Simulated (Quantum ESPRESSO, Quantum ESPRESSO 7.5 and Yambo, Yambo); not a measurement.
# A GW chain in Yambo: WSeS (2H monolayer (Janus))

Aim: the G0W0 gap of WSeS (2H monolayer (Janus)) on PBE with spin-orbit coupling, step by step.

Calculated with Quantum ESPRESSO 7.5 and Yambo 5.3.0; PBE and many-body steps on it, plane waves.

**What was measured.**

- Gap 1.84 eV: optical gap, neutral exciton emission from PL; photoluminescence; 300 K; monolayer (non-encapsulated monolayer on SiO2/Si) (“The Defects Genome of 2D Janus Transition Metal Dichalcogenides”, 2024, arxiv:2403.06165).

Most raw output is cut from this account.

## (1) Set-up

The cell holds 3 atoms: 1 W, 1 S and 1 Se. Its edges and angles: a = 3.253 Å, b = 3.253 Å, c = 16.000 Å, α = 90.0°, β = 90.0°, γ = 120.0°. Vacuum lies along c.

The structure was relaxed with PBE. The runs that relaxed it are not among those shown.

## (2) Ground state

This step: Quantum ESPRESSO 7.5; DFT, PBE with spin-orbit coupling, plane waves, norm-conserving pseudopotentials.

The ground-state density comes first.

pw.in reads:

```
&control
  calculation = 'scf'
  prefix = 'x'
  outdir = 'o'
  pseudo_dir = 'pseudo'
/
&system
  ibrav = 0
  nat = 3
  ntyp = 3
  ecutwfc = 104.0
  nbnd = 54
  force_symmorphic = .true.
  noncolin = .true.
  lspinorb = .true.
/
&electrons
  conv_thr = 1e-10
  electron_maxstep = 80
  mixing_beta = 0.5
/
ATOMIC_SPECIES
  W 183.84 W.upf
  S 32.06 S.upf
  Se 78.971 Se.upf
CELL_PARAMETERS angstrom
  3.2527335269 -0.0000000002 0.0000000000
  -1.6263667633 2.8169498662 0.0000000000
  0.0000000000 0.0000000000 16.0000000000
ATOMIC_POSITIONS crystal
  W 0.3333333333 0.6666666667 0.5036869203
  S 0.6666666667 0.3333333333 0.5997416286
  Se 0.6666666667 0.3333333333 0.3965714510
K_POINTS automatic
  12 12 1 0 0 0
```

The run is started by

```sh
$ OMP_NUM_THREADS=1 mpirun -n 4 pw.x -nk 4 -in pw.in > pw.out
```

Wall time 4.5 min (4 MPI ranks of Arm Neoverse V1, shared host); peak memory 2.2 GiB; 18 min of CPU time.

This step gave:

| Property | Result |
| --- | --- |
| total energy | -11573.7452 eV |
| gap | 1.429 eV |
| k of the valence top | 0.3333, 0.3333, 0 |
| k of the conduction bottom | 0.3333, 0.3333, 0 |
| least direct gap | 1.429 eV |

The gap is direct, at (0.333, 0.333, 0.000).

## (3) Bands along the symmetry lines

The cheap functional maps the bands first; the places of the edges decide which points the dearer methods must see.

pw.in reads:

```
&control
  calculation = 'bands'
  prefix = 'x'
  outdir = 'o'
  pseudo_dir = 'pseudo'
/
&system
  ibrav = 0
  nat = 3
  ntyp = 3
  ecutwfc = 104.0
  nbnd = 56
  force_symmorphic = .true.
  noncolin = .true.
  lspinorb = .true.
/
&electrons
  conv_thr = 1e-9
  electron_maxstep = 80
  diago_full_acc = .true.
  diago_thr_init = 5e-6
/
ATOMIC_SPECIES
  W 183.84 W.upf
  S 32.06 S.upf
  Se 78.971 Se.upf
CELL_PARAMETERS angstrom
  3.2527335269 -0.0000000002 0.0000000000
  -1.6263667633 2.8169498662 0.0000000000
  0.0000000000 0.0000000000 16.0000000000
ATOMIC_POSITIONS crystal
  W 0.3333333333 0.6666666667 0.5036869203
  S 0.6666666667 0.3333333333 0.5997416286
  Se 0.6666666667 0.3333333333 0.3965714510
K_POINTS crystal
  25
  0.00000000 0.00000000 0.00000000 1
  0.06250000 0.00000000 0.00000000 1
  0.12500000 0.00000000 0.00000000 1
  0.18750000 0.00000000 0.00000000 1
  0.25000000 0.00000000 0.00000000 1
  0.31250000 0.00000000 0.00000000 1
  0.37500000 0.00000000 0.00000000 1
  0.43750000 0.00000000 0.00000000 1
  0.50000000 0.00000000 0.00000000 1
  0.47916667 0.04166667 0.00000000 1
  0.45833333 0.08333333 0.00000000 1
  0.43750000 0.12500000 0.00000000 1
  0.41666666 0.16666666 0.00000000 1
  0.39583333 0.20833333 0.00000000 1
  0.37500000 0.25000000 0.00000000 1
  0.35416666 0.29166666 0.00000000 1
  0.33333333 0.33333333 0.00000000 1
  0.29166666 0.29166666 0.00000000 1
  0.25000000 0.25000000 0.00000000 1
  0.20833333 0.20833333 0.00000000 1
  0.16666666 0.16666666 0.00000000 1
  0.12500000 0.12500000 0.00000000 1
  0.08333333 0.08333333 0.00000000 1
  0.04166667 0.04166667 0.00000000 1
  0.00000000 0.00000000 0.00000000 1
```

The job ended after 97 s (4 MPI ranks; peak memory 1.2 GiB).

Numbers from this step:

```
gap                        : 1.429 eV
k of the valence top       : 0.3333, 0.3333, 0
k of the conduction bottom : 0.3333, 0.3333, 0
least direct gap           : 1.429 eV
```

The gap is 1.429 eV, as in the run before at this level.

Electronic bands along the path, in eV, zero at the top of the highest filled band:

| point | band 41 | band 42 | band 43 | band 44 | band 45 | band 46 | band 47 | band 48 |
| --- | --- | --- | --- | --- | --- | --- | --- | --- |
| Γ | -1.37 | -1.37 | -0.26 | -0.26 | 2.57 | 2.57 | 2.67 | 2.67 |
| halfway | -1.78 | -1.73 | -1.01 | -0.99 | 1.71 | 1.90 | 2.25 | 2.28 |
| M | -1.35 | -1.35 | -1.03 | -1.03 | 2.29 | 2.29 | 2.78 | 2.78 |
| halfway | -2.36 | -2.34 | -0.76 | -0.42 | 1.97 | 2.16 | 2.75 | 3.18 |
| K | -2.59 | -2.52 | -0.44 | 0.00 | 1.43 | 1.46 | 2.86 | 2.86 |
| halfway | -1.73 | -1.57 | -1.03 | -0.81 | 1.48 | 1.67 | 2.28 | 2.41 |
| Γ | -1.37 | -1.37 | -0.26 | -0.26 | 2.57 | 2.57 | 2.67 | 2.67 |

## (4) Empty states on the mesh, 6×6×1 mesh, 202 bands

The sums over transitions need many empty states on a uniform mesh; this step solves for them.

pw.in reads:

```
&control
  calculation = 'nscf'
  prefix = 'x'
  outdir = 'o'
  pseudo_dir = 'pseudo'
/
&system
  ibrav = 0
  nat = 3
  ntyp = 3
  ecutwfc = 104.0
  nbnd = 202
  force_symmorphic = .true.
  noncolin = .true.
  lspinorb = .true.
/
&electrons
  conv_thr = 1e-9
  electron_maxstep = 80
  diago_full_acc = .true.
  diago_thr_init = 5e-6
/
ATOMIC_SPECIES
  W 183.84 W.upf
  S 32.06 S.upf
  Se 78.971 Se.upf
CELL_PARAMETERS angstrom
  3.2527335269 -0.0000000002 0.0000000000
  -1.6263667633 2.8169498662 0.0000000000
  0.0000000000 0.0000000000 16.0000000000
ATOMIC_POSITIONS crystal
  W 0.3333333333 0.6666666667 0.5036869203
  S 0.6666666667 0.3333333333 0.5997416286
  Se 0.6666666667 0.3333333333 0.3965714510
K_POINTS automatic
  6 6 1 0 0 0
```

Elapsed: 3.7 min, on 4 MPI ranks; peak memory 2.8 GiB; 15 min of CPU time.

This step gave:

```yaml
gap: 1.429 eV
k_of_the_valence_top: 0.3333, 0.3333, 0
k_of_the_conduction_bottom: 0.3333, 0.3333, 0
least_direct_gap: 1.429 eV
k_points_computed: 7
lowest_point_of_the_top_converged_band_above_the_valence_top: 35.26 eV
```

On this mesh the gap is 1.429 eV.

## (5) Conversion and set-up

This step: Yambo 5.3.0; conversion and set-up on PBE with spin-orbit coupling, plane waves, norm-conserving pseudopotentials.

The states are converted to the many-body program's format and the q mesh is built.

The run is started by

```sh
$ (cd o/x.save; p2y > p2y.log; mv SAVE ../..); yambo > setup.log
```

## (6) Screening and self-energy, 6×6×1 mesh, 202 bands, screening to 108.8 eV

Now the one-shot GW correction: screening in the RPA, then the self-energy of the levels asked for.

This step: G0W0 on PBE with spin-orbit coupling, plane waves, norm-conserving pseudopotentials.

gw3.in reads:

```
HF_and_locXC
gw0
dyson
ppa
em1d
rim_cut
rim_w
RandQpts= 3000000
RandGvec= 100 RL
CUTGeo= "slab z"
RandGvecW= 9 RL
EXXRLvcs= 104 Ry
VXCRLvcs= 416 Ry
Chimod= "HARTREE"
% BndsRnXp
 1 | 202 |
%
NGsBlkXp= 8 Ry
% LongDrXp
 1 | 1 | 0 |
%
% GbndRnge
 1 | 202 |
%
DysSolver= "n"
ExtendOut
PPAPntXp= 27.21138 eV
% QPkrange
 7 | 7 | 41 | 48 |
 1 | 1 | 41 | 48 |
%
```

The run is started by

```sh
$ OMP_NUM_THREADS=1 mpirun -n 4 yambo -F gw3.in -J gw3 -C gw3 > gw3.log
```

Numbers from this step:

* G0W0 gap on the points computed: 2.405 eV
* starting gap on the mesh: 1.429 eV
* k of the valence top: 0.3333, 0.3333, 0
* k of the conduction bottom: 0.3333, 0.3333, 0
* least direct G0W0 gap on the computed points: 2.405 eV
* Z at the valence top: 0.7545
* Z at the conduction bottom: 0.7501

The gap on the mesh goes from 1.43 eV to 2.40 eV, a correction of +0.98 eV.

Limits: finite bands, cutoff and mesh. v1 is the top filled band, c1 the lowest empty one. Levels before and after the correction, in eV, zero at the valence-band top of each column:

|  | conduction bottom | valence top |
| --- | --- | --- |
| Kohn-Sham | 1.43 | 0.00 |
| G0W0 | 2.40 | 0.00 |

|  | level | energy (eV) |
| --- | --- | --- |
| Kohn-Sham | (0.333 0.333 0) v4 | -2.592 |
| Kohn-Sham | (0.333 0.333 0) v3 | -2.521 |
| Kohn-Sham | (0.333 0.333 0) v2 | -0.443 |
| Kohn-Sham | (0.333 0.333 0) v1 | 0.000 |
| Kohn-Sham | (0.333 0.333 0) c1 | 1.429 |
| Kohn-Sham | (0.333 0.333 0) c2 | 1.460 |
| Kohn-Sham | (0.333 0.333 0) c3 | 2.861 |
| Kohn-Sham | (0.333 0.333 0) c4 | 2.865 |
| G0W0 | (0.333 0.333 0) v4 | -3.065 |
| G0W0 | (0.333 0.333 0) v3 | -3.003 |
| G0W0 | (0.333 0.333 0) v2 | -0.403 |
| G0W0 | (0.333 0.333 0) v1 | 0.000 |
| G0W0 | (0.333 0.333 0) c1 | 2.405 |
| G0W0 | (0.333 0.333 0) c2 | 2.428 |
| G0W0 | (0.333 0.333 0) c3 | 3.752 |
| G0W0 | (0.333 0.333 0) c4 | 3.783 |

## (7) Where the time went

Times are wall times on the hardware named with each run, good to a factor of about two.

| step | time | memory (GiB) |
| --- | --- | --- |
| ground state | 4.5 min | 2.2 |
| bands along the symmetry lines | 97 s | 1.2 |
| empty states on the mesh | 3.7 min | 2.8 |

## (8) Results

* PBE gap: 1.43 eV, direct
* G0W0 gap on the mesh: 2.40 eV
* GW settings: 6×6×1 mesh, 202 bands, screening to 108.8 eV, Godby-Needs plasmon pole
* known limits: not at the basis limit

**Reading.** G0W0 moves the gap on the mesh from 1.43 eV to 2.40 eV (+0.98 eV), with Z of 0.75 and 0.75 at the edges. Only 2 of the mesh's irreducible points were corrected, so a valley elsewhere could overtake. The dearest step here is «screening and self-energy». Against experiment, by G0W0@PBE: the direct gap of 2.40 eV lies +0.56 eV from the measured 1.84 eV (exciton, 300 K, 2024). An exciton line or allowed optical edge lies below the quasiparticle gap by the binding energy; a forbidden edge can push the onset above it. The computed sheet is free-standing; a substrate or cover screens it further and lowers both gap and binding, while the exciton line moves little. The calculation has static nuclei and no excitons; a measured gap holds zero-point and thermal motion, which mostly lowers it. Bands and cutoff are finite, so the gap is not at the basis limit. The miss can reach some tenths of an eV and take either sign; the mesh is an error of its own. In the G0W0 run levels were corrected at 2 k points alone, so a gap called «on the mesh» is the least over those, and an edge elsewhere would be missed.

[Paths, hosts, dates, memory and timing lines, banners, echoed tables and standing remarks are left out of the program output.]

[Logs are printed without paths, hosts, clocks, repeated set-up lines and the standing remarks that a program may print on its own settings, such as how far it seeks lower states.]

[Runs of the session that timed out or met a known fault of the program may be left out.]

[Hosts, paths, dates, database ids (printed as entryN), source tags and the programs' standing remarks are cut or masked in the printed files.]
